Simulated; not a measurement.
# Charge state +2 of P_i (4-fold void) in ZnP2O6 (C2/c)

Wanted: the geometry of P_i (4-fold void) at charge +2 in ZnP2O6 (C2/c), and the states that it brings. We take a cell of 72 host atoms with 1 P put in.

Calculated with an electronic-structure code; plane-wave PAW DFT, PBEsol; relaxation and single points of a defect supercell at fixed charge in a uniform background.

### 1. The starting structure

The cell holds 73 atoms: 8 Zn, 17 P and 48 O. Cell: a = 10.196 Å, b = 9.464 Å, c = 13.214 Å, α = 50.2°, β = 61.9°, γ = 84.4°. It derives from ZnP2O6 (space group C2/c). Nearest the centre at fractional (0.968, 0.282, 0.218): P73 at 0.00 Å, O59 at 2.28 Å, O63 at 2.28 Å, O37 at 2.29 Å, O35 at 2.29 Å, O41 at 2.57 Å, O47 at 2.57 Å, P19 at 2.82 Å. The cell carries charge +2.

Known beforehand: the electronic dielectric constant, (2.92, 3.00, 2.95), and the static one, principal values (6.01, 7.97, 7.97), from a response run on this crystal (DFPT, PBEsol) at that run's own cell.

The cell's shortest repeat is 9.5 Å.

The run is spin-polarised, with the moment locked to 1 μB.

### 2. Relaxation, PBEsol

Random displacements of about 0.05 Å break the site symmetry at the start, so that the relaxation can reach a distorted minimum if there is one. Forces are taken at one point at (¼, ¼, ¼). The cell holds 2 electrons fewer than the neutral one, with a uniform background that keeps it neutral on the whole. The electron count is odd, so at least one spin is unpaired; this run locks the moment at 1 μB.

The input, qp2_M1.relax/input.yaml:

```yaml
crystal:
  lattice:
    - [-1.57311874, 8.8895514, 4.73855652]
    - [8.20324935, 0.0, 4.72032161]
    - [9.77636809, 8.8895514, -0.01823491]
  atoms:
    - { symbol: Zn, position: [0.18413438, 0.06586562, 0.43413438] }
    - { symbol: Zn, position: [0.18413438, 0.06586562, 0.93413438] }
    - { symbol: Zn, position: [0.68413438, 0.56586562, 0.43413438] }
    - { symbol: Zn, position: [0.68413438, 0.56586562, 0.93413438] }
    - { symbol: Zn, position: [0.31586562, 0.43413438, 0.06586562] }
    - { symbol: Zn, position: [0.31586562, 0.43413438, 0.56586562] }
    - { symbol: Zn, position: [0.81586562, 0.93413438, 0.06586562] }
    - { symbol: Zn, position: [0.81586562, 0.93413438, 0.56586562] }
    - { symbol: P, position: [0.21996011, 0.02428815, 0.18996191] }
    - { symbol: P, position: [0.21996011, 0.02428815, 0.68996191] }
    - { symbol: P, position: [0.71996011, 0.52428815, 0.18996191] }
    - { symbol: P, position: [0.71996011, 0.52428815, 0.68996191] }
    - { symbol: P, position: [0.43996191, 0.81578983, 0.46996011] }
    - { symbol: P, position: [0.43996191, 0.81578983, 0.96996011] }
    - { symbol: P, position: [0.93996191, 0.31578983, 0.46996011] }
    - { symbol: P, position: [0.93996191, 0.31578983, 0.96996011] }
    - { symbol: P, position: [0.28003989, 0.47571185, 0.31003809] }
    - { symbol: P, position: [0.28003989, 0.47571185, 0.81003809] }
    - { symbol: P, position: [0.78003989, 0.97571185, 0.31003809] }
    - { symbol: P, position: [0.78003989, 0.97571185, 0.81003809] }
    - { symbol: P, position: [0.06003809, 0.68421017, 0.03003989] }
    - { symbol: P, position: [0.06003809, 0.68421017, 0.53003989] }
    - { symbol: P, position: [0.56003809, 0.18421017, 0.03003989] }
    - { symbol: P, position: [0.56003809, 0.18421017, 0.53003989] }
    - { symbol: O, position: [0.14922366, 0.04332041, 0.10707652] }
    - { symbol: O, position: [0.14922366, 0.04332041, 0.60707652] }
    - { symbol: O, position: [0.64922366, 0.54332041, 0.10707652] }
    - { symbol: O, position: [0.64922366, 0.54332041, 0.60707652] }
    - { symbol: O, position: [0.35707652, 0.9503794, 0.39922366] }
    - { symbol: O, position: [0.35707652, 0.9503794, 0.89922366] }
    - { symbol: O, position: [0.85707652, 0.4503794, 0.39922366] }
    - { symbol: O, position: [0.85707652, 0.4503794, 0.89922366] }
    - { symbol: O, position: [0.35077634, 0.45667959, 0.39292348] }
    - { symbol: O, position: [0.35077634, 0.45667959, 0.89292348] }
    - { symbol: O, position: [0.85077634, 0.95667959, 0.39292348] }
    - { symbol: O, position: [0.85077634, 0.95667959, 0.89292348] }
    - { symbol: O, position: [0.14292348, 0.5496206, 0.10077634] }
    - { symbol: O, position: [0.14292348, 0.5496206, 0.60077634] }
    - { symbol: O, position: [0.64292348, 0.0496206, 0.10077634] }
    - { symbol: O, position: [0.64292348, 0.0496206, 0.60077634] }
    - { symbol: O, position: [0.19737733, 0.1471282, 0.22947686] }
    - { symbol: O, position: [0.19737733, 0.1471282, 0.72947686] }
    - { symbol: O, position: [0.69737733, 0.6471282, 0.22947686] }
    - { symbol: O, position: [0.69737733, 0.6471282, 0.72947686] }
    - { symbol: O, position: [0.47947686, 0.67601761, 0.44737733] }
    - { symbol: O, position: [0.47947686, 0.67601761, 0.94737733] }
    - { symbol: O, position: [0.97947686, 0.17601761, 0.44737733] }
    - { symbol: O, position: [0.97947686, 0.17601761, 0.94737733] }
    - { symbol: O, position: [0.09663667, 0.44198597, 0.40989305] }
    - { symbol: O, position: [0.09663667, 0.44198597, 0.90989305] }
    - { symbol: O, position: [0.59663667, 0.94198597, 0.40989305] }
    - { symbol: O, position: [0.59663667, 0.94198597, 0.90989305] }
    - { symbol: O, position: [0.15989305, 0.80148431, 0.34663667] }
    - { symbol: O, position: [0.15989305, 0.80148431, 0.84663667] }
    - { symbol: O, position: [0.65989305, 0.30148431, 0.34663667] }
    - { symbol: O, position: [0.65989305, 0.30148431, 0.84663667] }
    - { symbol: O, position: [0.40336333, 0.05801403, 0.09010695] }
    - { symbol: O, position: [0.40336333, 0.05801403, 0.59010695] }
    - { symbol: O, position: [0.90336333, 0.55801403, 0.09010695] }
    - { symbol: O, position: [0.90336333, 0.55801403, 0.59010695] }
    - { symbol: O, position: [0.34010695, 0.69851569, 0.15336333] }
    - { symbol: O, position: [0.34010695, 0.69851569, 0.65336333] }
    - { symbol: O, position: [0.84010695, 0.19851569, 0.15336333] }
    - { symbol: O, position: [0.84010695, 0.19851569, 0.65336333] }
    - { symbol: O, position: [0.02052314, 0.82398239, 0.05262267] }
    - { symbol: O, position: [0.02052314, 0.82398239, 0.55262267] }
    - { symbol: O, position: [0.52052314, 0.32398239, 0.05262267] }
    - { symbol: O, position: [0.52052314, 0.32398239, 0.55262267] }
    - { symbol: O, position: [0.30262267, 0.3528718, 0.27052314] }
    - { symbol: O, position: [0.30262267, 0.3528718, 0.77052314] }
    - { symbol: O, position: [0.80262267, 0.8528718, 0.27052314] }
    - { symbol: O, position: [0.80262267, 0.8528718, 0.77052314] }
    - { symbol: P, position: [0.968488, 0.281512, 0.218488] }
  host:
    repeats: [1, 1, 1]
    atoms:
      - { symbol: Zn, position: [0.18413438, 0.06586562, 0.43413438] }
      - { symbol: Zn, position: [0.18413438, 0.06586562, 0.93413438] }
      # ... 70 more atoms of the perfect host
total_charge: 2
basis:
  ecutwfc: 420
  xc_grid: 2
hamiltonian:
  xc: pbesol
kpoints:
  mp_grid: { grid: [1, 1, 1], shift: [0.25, 0.25, 0.25] }
magnetization:
  spin_polarized: true
  initial_magnetization: 1
  spin_locking: { lock_magnetization: hard }
scf:
  occupations: { method: fixed }
  max_iter: 60
output:
  forces: true
  charged_corrections:
    epsilon: [2.92, 3.0, 2.95]
    static_epsilon: [[6.07, 0.0, -0.33], [0.0, 7.97, 0.0], [-0.33, 0.0, 7.91]]
    defect_position: [0.968488, 0.281512, 0.218488]
relax:
  f_tol: 0.02
  max_steps: 80
  random_displacement: { amplitude: 0.05, seed: 4565 }
checkpoint:
  write: "../qp2_M1.relax.run"
  compress: false
  write_wavefunctions: true
  write_every: 100000
```

On the command line:

```sh
dft run input.yaml --threads 4 --pin off --max-ram 7536MiB --backend cpu --events-out ev --progress --plain --runs-dir out
```

Numbers of over 12 decimals in the logs are rounded to 6 here.

The program printed:

```text
[... repeated set-up lines and file paths are left out, and long positions are rounded to six places ...]
Engine: dft, aarch64-unknown-linux-gnu
Pseudopotentials: kind: paw
Pseudopotential: Zn, paw, valence charge 12, recommended cutoff 420 eV (normal), Zn.paw
Pseudopotential: P, paw, valence charge 5, recommended cutoff 420 eV (normal), P.paw
Pseudopotential: O, paw, valence charge 6, recommended cutoff 420 eV (normal), O.paw
Functional definition: PBEsol
  exchange = pbesol_x
  correlation = pbesol_c
Crystal: 73 atoms, lattice volume = 823.122 Å³
Basis set: ecut = 420 eV, 16069 PW (Γ), exchange–correlation on 144×128×180 points (8 copies of the dense FFT grid, shifted against one another)
Bands: 307, of which v1, the nominal top of the filled ones, is band 234 counted from 1 (233 counted from 0)
Symmetry: 1 space group operations
k-points: 1
Non-local potential: Zn, projectors of the file, l = 0: 2, l = 1: 2, l = 2: 3, l = 3: 1
Non-local potential: P, projectors of the file, l = 0: 2, l = 1: 2, l = 2: 2
Non-local potential: O, projectors of the file, l = 0: 2, l = 1: 2, l = 2: 1
PAW form: soft (Blöchl's): semilocal exchange-correlation on the pseudo side does not see the compensation charge
PAW frozen core: Zn, regenerated for the run's functional, and the local potential with it (the file was generated under x = pbe(κ = 0.804, μ = 0.219515), c = pbe(β = 0.066725))
PAW frozen core: P, regenerated for the run's functional, and the local potential with it (the file was generated under x = pbe(κ = 0.804, μ = 0.219515), c = pbe(β = 0.066725))
PAW frozen core: O, regenerated for the run's functional, and the local potential with it (the file was generated under x = pbe(κ = 0.804, μ = 0.219515), c = pbe(β = 0.066725))
PAW one-centre angular grid: Zn, 590 points (default); XC on 64 Gauss nodes
PAW one-centre angular grid: P, 110 points (default); XC on 64 Gauss nodes
PAW one-centre angular grid: O, 110 points (default); XC on 64 Gauss nodes
Initial density: superposition of atomic densities (chi_scale 0.1, normalization cell, long waves kept (reshape's long-wave potential 0.62 eV rms))
Starting moments: Σ|m| = 1 μB on 73 of 73 sites
Initial wavefunctions: pseudopotential atomic-orbital guess
Functional: x = pbesol(κ = 0.804, μ = 0.123457), c = pbesol(β = 0.046)
SCF iter   1: F=—  HF=-65830.036410 eV  |F-HF|=—  |Δ(HF+E_count)|=         —  Δρ=6.90e-2 (↑6.76e-2 ↓6.90e-2)  dr2=1.44e2  dr2_m=1.89e-1  M=1.000 μB ∫|m|=1.045 μB  β_m=0.30  ethr=3.10e-3  ⟨swp⟩=5.0  Hψ=2127  notcnv=0  defer=142
preconditioner: auto → Resta (q_TF=auto, 2.482 Å⁻¹)  ε∞=3.5  [insulator: Δε(μ)=1.186 eV  Ē_g=17.589 eV  n_scr=200 (ndim 8)  ℏωp=28.0 eV  f_vac=0.056  ε∞_Penn≈3.5]
spin=Collinear: Resta preconditioning applied to the charge; magnetization (m = ρ↑ − ρ↓) channel mixes plain (no charge-response kernel on spin).
SCF iter   2: F=—  HF=-65796.114168 eV  |F-HF|=—  |Δ(HF+E_count)|=    3.39e1  Δρ=3.69e-2 (↑3.61e-2 ↓3.69e-2)  dr2=4.42e1  dr2_m=1.09e-1  M=1.000 μB ∫|m|=1.042 μB  β_m=0.44  ethr=3.10e-3  ⟨swp⟩=3.0  Hψ=1084  notcnv=0  defer=143
SCF iter   3: F=—  HF=-65782.603524 eV  |F-HF|=—  |Δ(HF+E_count)|=    1.35e1  Δρ=1.27e-2 (↑1.27e-2 ↓1.26e-2)  dr2=4.09e0  dr2_m=1.89e-2  M=1.000 μB ∫|m|=1.114 μB  β_m=0.60  ethr=3.10e-3  ⟨swp⟩=3.0  Hψ=999  notcnv=0  defer=143
SCF iter   4: F=—  HF=-65781.321911 eV  |F-HF|=—  |Δ(HF+E_count)|=    1.28e0  Δρ=3.10e-3 (↑3.10e-3 ↓3.09e-3)  dr2=3.09e-1  dr2_m=8.09e-4  M=1.000 μB ∫|m|=1.067 μB  β_m=0.70  ethr=8.75e-4  ⟨swp⟩=2.5  Hψ=891  notcnv=0  defer=143
SCF iter   5: F=—  HF=-65781.385559 eV  |F-HF|=—  |Δ(HF+E_count)|=   6.36e-2  Δρ=1.57e-3 (↑1.57e-3 ↓1.56e-3)  dr2=6.35e-2  dr2_m=4.14e-5  M=1.000 μB ∫|m|=1.063 μB  β_m=0.68  ethr=6.61e-5  ⟨swp⟩=3.5  Hψ=1277  notcnv=0  defer=143
SCF iter   6: F=—  HF=-65781.376233 eV  |F-HF|=—  |Δ(HF+E_count)|=   9.33e-3  Δρ=6.85e-4 (↑6.57e-4 ↓6.85e-4)  dr2=1.06e-2  dr2_m=8.62e-6  M=1.000 μB ∫|m|=1.058 μB  β_m=0.72  ethr=1.36e-5  ⟨swp⟩=3.0  Hψ=986  notcnv=0  defer=143
SCF iter   7: F=—  HF=-65781.376722 eV  |F-HF|=—  |Δ(HF+E_count)|=   4.88e-4  Δρ=2.45e-4 (↑2.45e-4 ↓2.40e-4)  dr2=1.60e-3  dr2_m=5.96e-7  M=1.000 μB ∫|m|=1.057 μB  β_m=0.77  ethr=2.28e-6  ⟨swp⟩=2.0  Hψ=926  notcnv=0  defer=143
SCF iter   8: F=—  HF=-65781.377716 eV  |F-HF|=—  |Δ(HF+E_count)|=   9.94e-4  Δρ=1.36e-4 (↑1.34e-4 ↓1.36e-4)  dr2=6.18e-4  dr2_m=2.45e-7  M=1.000 μB ∫|m|=1.057 μB  β_m=0.73  ethr=3.43e-7  ⟨swp⟩=2.5  Hψ=1036  notcnv=0  defer=143
SCF iter   9: F=—  HF=-65781.377937 eV  |F-HF|=—  |Δ(HF+E_count)|=   2.22e-4  Δρ=3.97e-5 (↑3.94e-5 ↓3.97e-5)  dr2=5.26e-5  dr2_m=1.27e-7  M=1.000 μB ∫|m|=1.057 μB  β_m=0.72  ethr=1.32e-7  ⟨swp⟩=2.5  Hψ=944  notcnv=0  defer=143
SCF iter  10: F=-65781.377984 eV  HF=-65781.377976 eV  |F-HF|=8.01e-6  |Δ(HF+E_count)|=   3.86e-5  Δρ=1.73e-5 (↑1.70e-5 ↓1.73e-5)  dr2=9.06e-6  dr2_m=2.32e-8  M=1.000 μB ∫|m|=1.057 μB  ethr=2.14e-9  ⟨swp⟩=5.0  Hψ=1970  notcnv=0
SCF 1 converged in 10 iterations: F = -65781.377984 eV  dr2 = 9.06e-6
  greatest PAW one-centre occupation: 0.993 electrons in one spin orbital (limit 2), on the Zn atom at site 4 (counted from 0), in its partial waves of l = 2
[...]
relax step  13: F+E_penalty+E_count = -65786.54266457 eV  Δ(F+E_penalty+E_count) = -9.870e-4 eV  max|allowed force component| = 2.577e-1 eV/Å  Δτ_max = 0.0636 Å  (11 SCF iters, accepted)
relax step  14: F+E_penalty+E_count = -65786.55962711 eV  Δ(F+E_penalty+E_count) = -1.696e-2 eV  max|allowed force component| = 1.300e-1 eV/Å  Δτ_max = 0.0522 Å  (6 SCF iters, dr2 threshold 4.46e-5 eV, accepted)
relax step  15: F+E_penalty+E_count = -65786.56155853 eV  Δ(F+E_penalty+E_count) = -1.931e-3 eV  max|allowed force component| = 5.041e-2 eV/Å  Δτ_max = 0.0352 Å  (6 SCF iters, dr2 threshold 4.30e-6 eV, accepted)
relax step  16: F+E_penalty+E_count = -65786.56294662 eV  Δ(F+E_penalty+E_count) = -1.388e-3 eV  max|allowed force component| = 3.880e-2 eV/Å  Δτ_max = 0.0176 Å  (8 SCF iters, accepted)
relax step  17: F+E_penalty+E_count = -65786.56320642 eV  Δ(F+E_penalty+E_count) = -2.598e-4 eV  max|allowed force component| = 3.621e-2 eV/Å  Δτ_max = 0.0105 Å  (7 SCF iters, accepted)
relax step  18: F+E_penalty+E_count = -65786.56354867 eV  Δ(F+E_penalty+E_count) = -3.422e-4 eV  max|allowed force component| = 1.833e-2 eV/Å  Δτ_max = 0.0074 Å  (5 SCF iters, dr2 threshold 7.77e-7 eV, accepted)
[...]
relax step  19: F+E_penalty+E_count = -65786.56354888 eV  Δ(F+E_penalty+E_count) = -2.090e-7 eV  max|allowed force component| = 1.833e-2 eV/Å  Δτ_max = 0.0000 Å  (3 SCF iters, accepted)
NSCF: frozen V_eff on 1 k-points
the band table was solved once a step of the walk had ended and its energy, with any forces and stress, was formed, with the checks that follow a solve (2952 applications of the Hamiltonian). They found nothing against the state; [...]
SCF converged after 3 iterations
Magnetization: 1.0000 μB (234.0000 up, 233.0000 down)
Absolute magnetization: 1.0715 μB (∫|ρ↑−ρ↓|, with the PAW one-centre terms)
Spin contamination: 0.0040 ħ² per cell (⟨S²⟩ above its minimum at these occupations)
Per-site moments (μB) at R_I (Å): [(0.000716751, 0.792839), (-4.914477995034249e-6, 0.819621), (2.2969184715126424e-5, 0.825760), [... 70 left out ...]
Free energy (F): -65786.563549 eV
Harris-Foulkes:  -65786.563549 eV  (|F-HF|=5.95e-9)
Internal energy: -65786.563549 eV  (E = F + TS)
E sigma→0 (E₀):  -65786.563549 eV
Fermi energy:    6.863237 (↑ 6.863237, ↓ 4.653832) eV
--- Per-component energies (eV) ---
  E_band       = -1048.654581
  E_kinetic    = 10841.837772
  E_local      = -37869.660330  (includes V_loc(G=0)·N_el)
  E_nonlocal   = 7834.926152
  E_hartree    = 14613.747761
  E_xc         = -5617.252399
  E_vxc        = -5937.463219  (∫ρ·V_xc dr)
  E_paw        = -31144.549592  (= ΣΔE_a)
  E_vpaw       = -5145.908100  (= ΣTr[D̂ρ^β])
  E_aug_tail   = 0.116763  (compensation charges beyond the density's cutoff)
  E_ewald      = -24454.585968
  E_core_change = 8.856292  (= ΣΔE_core)
  E_smearing   = -0.000000  (= −TS)
  E_closure    = 0.000000  (closes the sum)
  E_deformation_potential = 26.195067  (in the stress; not in F)
  Σ components = -65786.563549   (vs F -65786.563549, Δ=0.00e0)
--- Forces (eV/Å), atoms counted from 1 ---
  atom   1  Zn    -0.00307475    -0.00333572    -0.00085418
  atom   2  Zn    -0.00031152     0.00170768    -0.00246838
  [... 16 atoms left out ...]
  atom  19  P      0.01167794     0.00260131     0.00228960
  [... 1 atom left out ...]
  atom  21  P      0.00613898     0.00043249     0.00246119
  [... 13 atoms left out ...]
  atom  35  O     -0.00272468     0.00199834    -0.00355292
  [... 1 atom left out ...]
  atom  37  O     -0.00260111     0.00193630    -0.00238445
  [... 3 atoms left out ...]
  atom  41  O     -0.00064585    -0.00321581     0.00174712
  [... 5 atoms left out ...]
  atom  47  O     -0.00134844     0.00377208    -0.00283245
  [... 2 atoms left out ...]
  atom  50  O     -0.00019912     0.00012136    -0.00180998
  [... 8 atoms left out ...]
  atom  59  O      0.00012626     0.00370166    -0.00479220
  [... 3 atoms left out ...]
  atom  63  O     -0.00251498    -0.00124399    -0.00160391
  [... 9 atoms left out ...]
  atom  73  P      0.00471350    -0.00285085    -0.00169082
  max |Σ_I F_I| component: 1.14e-4 eV/Å
--- Charged-cell corrections in eV (Makov–Payne, q = +2.000 e, ε = [[6.070, 0.000, -0.330], [0.000, 7.970, 0.000], [-0.330, 0.000, 7.910]]) ---
  F (periodic)     = -65786.563549  (uncorrected; the corrections below are reported, never added to it)
  E_corr1          = +1.206293  (monopole, q²α_M/2ε̄L, of the cell on which ε is isotropic)
  F Makov-Payne    = -65785.357255  (F + E_corr1; no measured alignment; for a localised charge, not one spread in a band: unchecked)
  no potential alignment in this run, which stands beside a crystal: run the host's input off dft write-host-input, and read the two finished runs by dft place-levels (neither reads a slab, a wire or a sheet, whose cell leaves a vacuum)
--- Band table (eV) ---
  k-point 0 ↑: bands = ["-17.3953", "-17.2376", "-16.8806", "-16.7766", [... 299 left out ...] "15.6311", "15.6984", "15.7640", "15.8063"]
  k-point 0 ↓: bands = ["-17.3767", "-17.2277", "-16.8776", "-16.7746", [... 299 left out ...] "15.6522", "15.7258", "15.7821", "15.8214"]
--- Relaxed structure (19 steps of the walk, 18 accepted, 0 SCFs on fresh bases) ---
  F+E_penalty+E_count = -65786.56354888 eV   max|allowed force component| = 1.833e-2 eV/Å
  atoms:
    - { symbol: Zn, position: [0.198679, 0.053680, 0.437094] }
    - { symbol: Zn, position: [0.185348, 0.069237, 0.936915] }
    [... 16 atoms left out ...]
    - { symbol: P, position: [0.781524, 0.970071, 0.314682] }
    [... 1 atom left out ...]
    - { symbol: P, position: [0.042322, 0.700298, 0.019610] }
    [... 13 atoms left out ...]
    - { symbol: O, position: [0.854547, 0.958360, 0.395362] }
    [... 1 atom left out ...]
    - { symbol: O, position: [0.108379, 0.537377, 0.112554] }
    [... 3 atoms left out ...]
    - { symbol: O, position: [0.212083, 0.138096, 0.233551] }
    [... 5 atoms left out ...]
    - { symbol: O, position: [0.984442, 0.219340, 0.409620] }
    [... 2 atoms left out ...]
    - { symbol: O, position: [0.097961, 0.433831, 0.920221] }
    [... 8 atoms left out ...]
    - { symbol: O, position: [0.889433, 0.582487, 0.071043] }
    [... 3 atoms left out ...]
    - { symbol: O, position: [0.838725, 0.193021, 0.158217] }
    [... 9 atoms left out ...]
    - { symbol: P, position: [0.984926, 0.299415, 0.248215] }
```

Elapsed: 8 min, on 4 threads of Arm Neoverse V1, shared host; peak memory 3 GiB.

Step by step:

```csv
step,energy less that of the first step (eV),largest force component (eV/Å)
1,0.0000,6.9641
2,-2.4736,4.1103
3,-4.2878,1.3779
4,-4.4461,0.4710
5,-4.7848,0.9884
6,-4.9613,0.4526
7,-5.0118,0.7140
8,-5.1089,0.3568
9,-5.1219,0.3755
10,-5.1633,0.2704
11,-5.1637,0.2216
12,-5.0357,1.2117
13,-5.1647,0.2577
14,-5.1816,0.1300
15,-5.1836,0.0504
16,-5.1850,0.0388
17,-5.1852,0.0362
18,-5.1856,0.0183
19,-5.1856,0.0183
```

Relaxation step 12 was tried and not accepted.

The atoms that moved most (Å, from the sites as typed, ahead of the random displacement, the mean shift of all atoms taken out):

```
atom      dx      dy      dz  length
 P73   0.413   0.407   0.160   0.602
 O47  -0.020  -0.295   0.227   0.373
 Zn5  -0.206   0.249   0.090   0.336
 O37   0.071  -0.206  -0.224   0.312
 O59   0.038  -0.297   0.048   0.303
 P21   0.060  -0.254  -0.010   0.261
 Zn8   0.005  -0.003  -0.257   0.257
 O27   0.097  -0.209  -0.015   0.231
```

The largest force component ends at 0.0183 eV/Å, within the tolerance of 0.02 eV/Å. The energy fell by 5.19 eV, counted from the randomly displaced start.

Neighbours of P73 at the end:

```csv
atom,distance (Å)
O47,1.744
O37,1.768
O35,2.516
O41,2.645
O59,2.685
P21,2.819
O63,2.855
P15,2.888
```

Among the atoms that came to bonding distance: O37–P73 1.77 Å (from 2.29); O47–P73 1.74 Å (from 2.57).

[end of part 1 of 2]

[Logs are printed without paths, hosts, clocks, repeated set-up lines and the standing remarks that a program may print on its own settings, such as how far it seeks lower states.]

[Hosts, paths, dates, database ids (printed as entryN), source tags and the programs' standing remarks are cut or masked in the printed files.]

[A defect's name tells the site on which it was built; relaxed atoms can leave that site.]

[For some hosts the program warned that the k-mesh of the response run may be too coarse for force constants and the static dielectric constant; such warnings are not shown here.]
